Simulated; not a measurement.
## YScO3 (Pnma): the host for defect calculations

Before any defect goes in: YScO3 (Pnma) at rest, and how it screens a charge.

Program: an electronic-structure code. Level of theory: plane-wave PAW DFT, PBEsol; relaxation of the host's cell and atoms; PAW set soft_1, in the first sound run; inputs show where later runs differ. Results are calculated unless marked as measured.

Most raw output is cut from this account.

**1. Starting point**

It takes space group Pnma (No. 62, orthorhombic). Conventional cell: a = 5.762 Å, b = 7.996 Å, c = 5.468 Å, α = 90.00°, β = 90.00°, γ = 90.00°. Y has 8 O at 2.24 to 2.87 Å nearest. Nearest to Sc lie 6 O at 2.09 to 2.14 Å. Nearest to O lie 2 Sc at 2.14 Å and 2 Y at 2.24 to 2.34 Å. O has 2 Sc at 2.09 to 2.12 Å and 3 Y at 2.28 to 2.87 Å nearest. Farther neighbours and most contacts between anions are not listed.

Coordinates:

```xyz
20
Lattice="5.7622 0.0000 0.0000 0.0000 7.9959 0.0000 0.0000 0.0000 5.4684" Properties=species:S:1:pos:R:3 pbc="T T T"
Y     5.4016    5.9969    5.3610
Y     3.2417    1.9990    2.6268
Y     2.5205    5.9969    2.8417
Y     0.3606    1.9990    0.1075
Sc    0.0000    0.0000    2.7342
Sc    2.8811    3.9979    0.0000
Sc    2.8811    0.0000    0.0000
Sc    0.0000    3.9979    2.7342
O     5.4382    1.9990    3.4394
O     4.6567    3.4700    1.0395
O     4.6567    0.5280    1.0395
O     3.9866    4.5259    3.7737
O     3.9866    7.4679    3.7737
O     3.2050    5.9969    0.7052
O     2.5571    1.9990    4.7633
O     1.7756    3.4700    1.6948
O     1.7756    0.5280    1.6948
O     1.1055    4.5259    4.4290
O     1.1055    7.4679    4.4290
O     0.3240    5.9969    2.0291
```

**2. Host cell relaxation**

Cell and atoms are relaxed together, until forces and stress fall under their thresholds.

cell/input.yaml reads:

```yaml
crystal:
  lattice:
    - [5.76218, 0.0, 0.0]
    - [0.0, 7.995899, 0.0]
    - [0.0, 0.0, 5.468448]
  atoms:
    - { symbol: "Y", position: [0.937424, 0.75, 0.980348] }
    - { symbol: "Y", position: [0.562576, 0.25, 0.480348] }
    - { symbol: "Y", position: [0.437424, 0.75, 0.519652] }
    - { symbol: "Y", position: [0.062576, 0.25, 0.019652] }
    - { symbol: Sc, position: [0.0, 0.0, 0.5] }
    - { symbol: Sc, position: [0.5, 0.5, 0.0] }
    - { symbol: Sc, position: [0.5, 0.0, 0.0] }
    - { symbol: Sc, position: [0.0, 0.5, 0.5] }
    - { symbol: O, position: [0.943779, 0.25, 0.62895] }
    - { symbol: O, position: [0.80815, 0.433968, 0.190085] }
    - { symbol: O, position: [0.80815, 0.066032, 0.190085] }
    - { symbol: O, position: [0.69185, 0.566032, 0.690085] }
    - { symbol: O, position: [0.69185, 0.933968, 0.690085] }
    - { symbol: O, position: [0.556221, 0.75, 0.12895] }
    - { symbol: O, position: [0.443779, 0.25, 0.87105] }
    - { symbol: O, position: [0.30815, 0.433968, 0.309915] }
    - { symbol: O, position: [0.30815, 0.066032, 0.309915] }
    - { symbol: O, position: [0.19185, 0.566032, 0.809915] }
    - { symbol: O, position: [0.19185, 0.933968, 0.809915] }
    - { symbol: O, position: [0.056221, 0.75, 0.37105] }
basis:
  ecutwfc: 420
  xc_grid: 2
hamiltonian:
  xc: pbesol
  pseudopotentials: { kind: paw, paw: { folder: soft_1 }, xc_functional: pbe }
kpoints:
  mp_grid: { grid: [5, 4, 5] }
scf:
  occupations: { method: fixed }
  max_iter: 100
relax:
  f_tol: 0.005
  max_steps: 60
  cell: {}
output:
  forces: true
  stress: true
checkpoint:
  write: "../cell.run"
  compress: false
  write_wavefunctions: false
  write_every: 100000
```

On the command line:

```console
$ dft run input.yaml --threads 4 --pin off --max-ram 15073MiB --backend cpu --events-out ev --progress --plain --runs-dir out
```

The job ended after 78 s (4 threads of Arm Neoverse V2, shared host; peak memory 1.2 GiB).

The steps of the relaxation:

```tsv
step	energy less that of the first step (eV)	largest force component (eV/Å)	pressure (GPa)	volume (Å³)
1	0.0000	0.1604	-7.42	251.95
2	-0.2589	0.2011	2.06	238.68
3	-0.2879	0.0499	-0.08	241.38
4	-0.2901	0.0184	-0.17	241.50
5	-0.2907	0.0108	-0.13	241.52
6	-0.2915	0.0016	0.00	241.33
7	-0.2733	0.0016	-0.16	241.33
8	-0.2739	0.0004	0.00	241.11
9*	-0.2734	0.0004	0.00	241.11
```

Relaxation steps marked * repeat the geometry before them on a plane-wave basis chosen anew for their cell, so energy and pressure can jump there. The log counts 2 steps on a newly chosen plane-wave basis, not all of them marked here; energy and pressure can jump at such steps.

Forces are held to the 8 operations that the run works with; a distortion that breaks them can't arise in this run.

```tsv
conventional cell, symmetrised	before	after	change
a (Å)	5.762	5.683	-1.4 %
b (Å)	7.996	7.870	-1.6 %
c (Å)	5.468	5.390	-1.4 %
volume (Å³/atom)	12.60	12.06	-4.3 %
```

The atoms that moved most (Å, as changes of fractional coordinates times the final cell):

```tsv
atom	dx	dy	dz	length
O10	-0.014	-0.018	0.007	0.024
O11	-0.014	0.018	0.007	0.024
O16	-0.014	-0.018	-0.007	0.024
O12	0.014	0.018	0.007	0.024
O13	0.014	-0.018	0.007	0.024
O18	0.014	0.018	-0.007	0.024
O19	0.014	-0.018	-0.007	0.024
O17	-0.014	0.018	-0.007	0.024
```

Final coordinates:

```xyz
20
Lattice="5.6835 0.0000 0.0000 0.0000 7.8700 0.0000 0.0000 0.0000 5.3904" Properties=species:S:1:pos:R:3 pbc="T T T"
Y     5.3223    5.9025    5.2801
Y     3.2029    1.9675    2.5849
Y     2.4806    5.9025    2.8055
Y     0.3611    1.9675    0.1103
Sc    0.0000    0.0000    2.6952
Sc    2.8417    3.9350    0.0000
Sc    2.8417    0.0000    0.0000
Sc    0.0000    3.9350    2.6952
O     5.3594    1.9675    3.3973
O     4.5793    3.3968    1.0319
O     4.5793    0.5382    1.0319
O     3.9459    4.4731    3.7271
O     3.9459    7.3318    3.7271
O     3.1658    5.9025    0.7021
O     2.5176    1.9675    4.6883
O     1.7375    3.3968    1.6633
O     1.7375    0.5382    1.6633
O     1.1042    4.4731    4.3585
O     1.1042    7.3318    4.3585
O     0.3241    5.9025    1.9931
```

Numbers from this step:

* pressure: -0.001975 GPa

The relaxation ends with a largest force component of 4.2e-4 eV/Å and a pressure of 0.00 GPa.

**3. Dielectric tensors of the host**

The response to a uniform electric field gives the electronic dielectric tensor.

This step: plane-wave PAW DFPT, PBEsol; dielectric tensors, Born charges and zone-centre modes of the host; PAW set soft_1.

eps/input.yaml reads:

```yaml
crystal:
  lattice:
    - [5.6834706614, 0.0, 0.0]
    - [0.0, 7.8699540572, 0.0]
    - [0.0, 0.0, 5.3903952023]
  atoms:
    - { symbol: "Y", position: [0.9364607906, 0.75, 0.9795307335] }
    - { symbol: "Y", position: [0.5635392094, 0.25, 0.4795307335] }
    - { symbol: "Y", position: [0.4364607906, 0.75, 0.5204692665] }
    - { symbol: "Y", position: [0.0635392094, 0.25, 0.0204692665] }
    - { symbol: Sc, position: [0.0, 0.0, 0.5] }
    - { symbol: Sc, position: [0.5, 0.5, 0.0] }
    - { symbol: Sc, position: [0.5, 0.0, 0.0] }
    - { symbol: Sc, position: [0.0, 0.5, 0.5] }
    - { symbol: O, position: [0.9429747026, 0.25, 0.6302559343] }
    - { symbol: O, position: [0.8057188038, 0.4316185304, 0.1914405037] }
    - { symbol: O, position: [0.8057188038, 0.0683814696, 0.1914405037] }
    - { symbol: O, position: [0.6942811962, 0.5683814696, 0.6914405037] }
    - { symbol: O, position: [0.6942811962, 0.9316185304, 0.6914405037] }
    - { symbol: O, position: [0.5570252974, 0.75, 0.1302559343] }
    - { symbol: O, position: [0.4429747026, 0.25, 0.8697440657] }
    - { symbol: O, position: [0.3057188038, 0.4316185304, 0.3085594963] }
    - { symbol: O, position: [0.3057188038, 0.0683814696, 0.3085594963] }
    - { symbol: O, position: [0.1942811962, 0.5683814696, 0.8085594963] }
    - { symbol: O, position: [0.1942811962, 0.9316185304, 0.8085594963] }
    - { symbol: O, position: [0.0570252974, 0.75, 0.3697440657] }
basis:
  ecutwfc: 420
hamiltonian:
  xc: pbesol
  pseudopotentials: { kind: paw, paw: { folder: soft_1 }, xc_functional: pbe }
kpoints:
  mp_grid: { grid: [4, 3, 5] }
scf:
  occupations: { method: fixed }
  max_iter: 100
phonons:
  method: dfpt
  dielectric: true
  rigid_motions: translations
```

Wall time 11 min (4 threads); peak memory 7.8 GiB; 42 min of CPU time.

Electronic dielectric tensor:

```
4.84 0.00 0.00
0.00 4.59 0.00
0.00 0.00 4.85
```

Static dielectric tensor:

```
22.17  0.00  0.00
 0.00 34.23  0.00
 0.00  0.00 25.60
```

The principal values of the electronic dielectric tensor are 4.59, 4.84 and 4.85. The principal values of the static dielectric tensor are 22.17, 25.60 and 34.23.

**4. Primitive cell on a dense mesh**

A dense mesh gives the host's converged energy, against which the supercell's sampling is tested.

This step: plane-wave PAW DFT, PBEsol; single point of the host's primitive cell on a dense mesh; PAW set soft_1.

dense/input.yaml, as its differences from eps/input.yaml of step 3:

```diff
@@ -28,2 +28,3 @@
   ecutwfc: 420
+  xc_grid: 2
 hamiltonian:
@@ -32,9 +33,5 @@
 kpoints:
-  mp_grid: { grid: [4, 3, 5] }
+  mp_grid: { grid: [5, 4, 5] }
 scf:
-  occupations: { method: fixed }
-  max_iter: 100
-phonons:
-  method: dfpt
-  dielectric: true
-  rigid_motions: translations
+  occupations: { method: fermi_dirac, width: 0.01 }
+  max_iter: 80
```

Wall time 9.1 s (4 threads); peak memory 1.1 GiB.

**5. Self-consistent run**

This step: plane-wave PAW DFT, PBEsol; single point of the defect-free supercell, a test of its k-points; PAW set soft_1.

System of this step: YScO3 (Pnma). It takes space group Pnma (No. 62, orthorhombic). Conventional cell: a = 5.683 Å, b = 7.870 Å, c = 5.390 Å, α = 90.00°, β = 90.00°, γ = 90.00°. Nearest to Y lie 8 O at 2.21 to 2.85 Å. Nearest to Sc lie 6 O at 2.07 to 2.11 Å. O has 2 Sc at 2.11 Å and 2 Y at 2.21 to 2.30 Å nearest. Nearest to O lie 2 Sc at 2.07 to 2.09 Å and 3 Y at 2.24 to 2.85 Å. Farther neighbours and most contacts between anions are not listed.

pristine.sampling/input.yaml reads:

```yaml
crystal:
  lattice:
    - [0.0, 7.8699540572, 5.3903952023]
    - [5.6834706614, 0.0, 5.3903952023]
    - [5.6834706614, 7.8699540572, 0.0]
  atoms:
    - { symbol: "Y", position: [0.3965349714, 0.5829957621, 0.3534650286] }
    - { symbol: "Y", position: [0.8965349714, 0.0829957621, 0.8534650286] }
    - { symbol: "Y", position: [0.0829957621, 0.3965349714, 0.1670042379] }
    - { symbol: "Y", position: [0.5829957621, 0.8965349714, 0.6670042379] }
    - { symbol: "Y", position: [0.4170042379, 0.1034650286, 0.3329957621] }
    - { symbol: "Y", position: [0.9170042379, 0.6034650286, 0.8329957621] }
    - { symbol: "Y", position: [0.1034650286, 0.9170042379, 0.1465349714] }
    - { symbol: "Y", position: [0.6034650286, 0.4170042379, 0.6465349714] }
    - { symbol: Sc, position: [0.25, 0.25, 0.75] }
    - { symbol: Sc, position: [0.75, 0.75, 0.25] }
    - { symbol: Sc, position: [0.0, 0.0, 0.5] }
    - { symbol: Sc, position: [0.5, 0.5, 0.0] }
    - { symbol: Sc, position: [0.25, 0.75, 0.75] }
    - { symbol: Sc, position: [0.75, 0.25, 0.25] }
    - { symbol: Sc, position: [0.0, 0.5, 0.5] }
    - { symbol: Sc, position: [0.5, 0.0, 0.0] }
[... 20 atom lines left out ...]
    - { symbol: O, position: [0.2729484152, 0.5356110811, 0.6586701151] }
    - { symbol: O, position: [0.7729484152, 0.0356110811, 0.1586701151] }
    - { symbol: O, position: [0.0313593842, 0.3383846815, 0.7186406158] }
    - { symbol: O, position: [0.5313593842, 0.8383846815, 0.2186406158] }
basis:
  ecutwfc: 420
  xc_grid: 2
hamiltonian:
  xc: pbesol
  pseudopotentials: { kind: paw, paw: { folder: soft_1 }, xc_functional: pbe }
kpoints:
  mp_grid: { grid: [1, 1, 1], shift: [0.25, 0.25, 0.25] }
scf:
  occupations: { method: fermi_dirac, width: 0.01 }
  max_iter: 80
```

Run time: 2.8 s. Hardware: 4 threads; peak memory 0.86 GiB.

Numbers from this step:

```yaml
energy_over_dense_mesh: 0.01011 eV/atom
```

**6. Defect free supercell relaxed from its symmetric sites**

This cell, the one that will hold the defects, is built from the relaxed host. Its coarser k-points can move the atoms a little, so it is relaxed from the symmetric sites, as the reference for the test of stability.

This step: plane-wave PAW DFT, PBEsol; relaxation of the defect-free supercell from its symmetric sites; PAW set soft_1.

pristine.symmetric/input.yaml, as its differences from pristine.sampling/input.yaml of step 5:

```diff
@@ -57 +57,12 @@
   max_iter: 80
+output:
+  forces: true
+relax:
+  f_tol: 0.01
+  max_steps: 60
+  escape_saddle: false
+checkpoint:
+  write: "../pristine.symmetric.run"
+  compress: false
+  write_wavefunctions: false
+  write_every: 100000
```

Wall time 9.4 s (4 threads); peak memory 0.89 GiB; 35 s of CPU time.

Step by step:

```tsv
step	energy less that of the first step (eV)	largest force component (eV/Å)
1	0.0000	0.1079
2	-0.0059	0.0642
3	-0.0074	0.0339
4	-0.0078	0.0054
5	-0.0078	0.0054
```

Forces are held to the 4 operations that the run works with; a distortion that breaks them can't arise in this run.

The atoms that moved most (Å):

```tsv
atom	dx	dy	dz	length
O24	-0.006	0.009	-0.005	0.012
O31	0.006	-0.009	0.005	0.012
O32	0.006	-0.009	0.005	0.012
O23	-0.006	0.009	-0.005	0.012
O33	0.005	0.008	0.004	0.010
O25	-0.005	-0.008	-0.004	0.010
O34	0.005	0.008	0.004	0.010
O26	-0.005	-0.008	-0.004	0.010
```

The relaxed structure:

```xyz
40
Lattice="0.0000 7.8700 5.3904 5.6835 0.0000 5.3904 5.6835 7.8700 0.0000" Properties=species:S:1:pos:R:3 pbc="T T T"
Y     5.3178    5.9017    5.2783
Y     5.3178   13.7716    5.2783
Y     3.2049    1.9674    2.5817
Y     8.8883    9.8373    7.9721
Y     2.4786    5.9026    2.8087
Y     8.1621   13.7725    8.1991
Y     6.0491    1.9683    5.5025
Y     6.0491    9.8382    5.5025
Sc    5.6835    7.8700    2.6952
Sc    5.6835    7.8700    8.0856
Sc    2.8417    3.9350    0.0000
Sc    2.8417    3.9350    5.3904
Sc    8.5252    7.8700    5.3904
Sc    2.8417    7.8700    5.3904
Sc    5.6835    3.9350    2.6952
Sc    0.0000    3.9350    2.6952
O     5.3610    9.8370    3.3971
O     5.3610    9.8370    8.7875
O     4.5825    3.3971    6.4214
O     4.5825   11.2670    6.4214
O    10.2634    8.4119    6.4240
O     4.5799    8.4119    6.4240
O     3.9399    4.4818    3.7218
O     9.6233   12.3518    9.1122
O     3.9409    7.3235    3.7234
O     9.6244   15.1934    9.1137
O     8.8538    5.9023    6.0929
O     3.1703    5.9023    6.0929
O     8.1967    9.8376    4.6879
O     2.5132    9.8376    4.6879
O     1.7436    3.3881    1.6686
O     7.4271   11.2581    7.0590
O     1.7425    0.5465    1.6670
O     7.4260    8.4164    7.0574
O     6.7845    4.4729    4.3594
O     6.7845   12.3428    4.3594
O     6.7870    7.3280    4.3568
O     1.1035    7.3280    4.3568
O     6.0059    5.9029    1.9933
O     6.0059    5.9029    7.3837
```

**7. Defect free supercell relaxed from displaced atoms**

This step: plane-wave PAW DFT, PBEsol; relaxation of the defect-free supercell from random displacements, a test of the host's stability; PAW set soft_1.

pristine.rattled/input.yaml, as its differences from pristine.symmetric/input.yaml of step 6:

```diff
@@ -61,6 +61,6 @@
   f_tol: 0.01
-  max_steps: 60
-  escape_saddle: false
+  max_steps: 120
+  random_displacement: { amplitude: 0.08, seed: 1691 }
 checkpoint:
-  write: "../pristine.symmetric.run"
+  write: "../pristine.rattled.run"
   compress: false
```

Elapsed: 33 s, on 4 threads; peak memory 0.9 GiB.

Step by step:

```tsv
step	energy less that of the first step (eV)	largest force component (eV/Å)
1	0.0000	1.8024
2	-0.8545	1.3418
3	-1.5382	0.0625
4	-1.5382	0.0624
5	-1.4915	0.2352
6	-1.5423	0.0197
7	-1.5425	0.0188
8	-1.5429	0.0116
9	-1.5426	0.0195
10	-1.5430	0.0029
```

Relaxation steps 5, 9 were tried and not accepted.

The atoms that moved most (Å, from the sites as typed, ahead of the random displacement, the mean shift of all atoms taken out):

```tsv
atom	dx	dy	dz	length
O23	-0.007	0.008	-0.006	0.012
O32	0.007	-0.009	0.006	0.012
O24	-0.007	0.008	-0.006	0.012
O31	0.007	-0.008	0.006	0.012
O33	0.005	0.008	0.004	0.011
O26	-0.005	-0.009	-0.003	0.011
O25	-0.005	-0.009	-0.003	0.010
O34	0.006	0.008	0.004	0.010
```

Final coordinates:

```xyz
40
Lattice="0.0000 7.8700 5.3904 5.6835 0.0000 5.3904 5.6835 7.8700 0.0000" Properties=species:S:1:pos:R:3 pbc="T T T"
Y     5.3313    5.8896    5.2808
Y     5.3312   13.7596    5.2808
Y     3.2185    1.9565    2.5844
Y     8.9020    9.8260    7.9747
Y     2.4923    5.8917    2.8105
Y     8.1759   13.7615    8.2010
Y     6.0630    1.9579    5.5045
Y     6.0629    9.8278    5.5045
Sc    5.6971    7.8588    2.6975
Sc    5.6971    7.8588    8.0879
Sc    2.8554    3.9238    0.0022
Sc    2.8553    3.9239    5.3927
Sc    8.5390    7.8588    5.3926
Sc    2.8553    7.8587    5.3928
Sc    5.6971    3.9238    2.6973
Sc    0.0137    3.9239    2.6973
O     5.3741    9.8257    3.3994
O     5.3741    9.8255    8.7898
O     4.5974    3.3878    6.4227
O     4.5975   11.2578    6.4225
O    10.2770    8.4018    6.4269
O     4.5935    8.4018    6.4271
O     3.9521    4.4696    3.7232
O     9.6356   12.3395    9.1136
O     3.9548    7.3119    3.7264
O     9.6383   15.1815    9.1166
O     8.8673    5.8910    6.0950
O     3.1838    5.8911    6.0951
O     8.2103    9.8262    4.6903
O     2.5270    9.8262    4.6902
O     1.7581    3.3774    1.6712
O     7.4415   11.2468    7.0615
O     1.7566    0.5352    1.6693
O     7.4404    8.4044    7.0598
O     6.7968    4.4597    4.3623
O     6.7968   12.3297    4.3624
O     6.8009    7.3158    4.3585
O     1.1175    7.3157    4.3586
O     6.0202    5.8918    1.9955
O     6.0201    5.8917    7.3859
```

The relaxation ends 39 meV an atom lower than the displaced start, with a largest force component of 0.0029 eV/Å.

**8. Outcome**

```yaml
primitive_cell_vectors_lengths: 5.683, 7.870, 5.390 Å
electronic_dielectric_constant: principal values (4.59, 4.84, 4.85)
static_dielectric_constant: principal values (22.17, 25.60, 34.23)
gap_on_the_k_mesh_of_the_response_run_pbesol: 4.52 eV
supercell_relaxed_in_its_symmetry_less_the_displaced_and_relaxed_one: 0.000 eV
energy_an_atom_at_one_point_at_less_that_on_the_dense_mesh: 0.010 eV
```

**Reading.** Step 6: First to last step the energy falls by 0.008 eV; the largest move, 0.012 Å, is that of O24 and 3 other atoms alike. Step 7: The energy fell by 1.543 eV from the randomly displaced start; against the sites as typed, O23 ends farthest off, by 0.01 Å, once the mean shift is taken out. The displaced cell ends within 0.01 eV of the symmetric one relaxed in its symmetry, so no lower structure shows in this supercell. The k-mesh can miss the band edges, so this gap is an upper bound at this level. All at zero temperature.

[Logs are printed without paths, hosts, clocks, repeated set-up lines and the standing remarks that a program may print on its own settings, such as how far it seeks lower states.]

[Hosts, paths, dates, database ids (printed as entryN), source tags and the programs' standing remarks are cut or masked in the printed files.]

[Runs of the host that timed out are not shown.]

[For some hosts the program warned that the k-mesh of the response run may be too coarse for force constants and the static dielectric constant; such warnings are not always shown.]
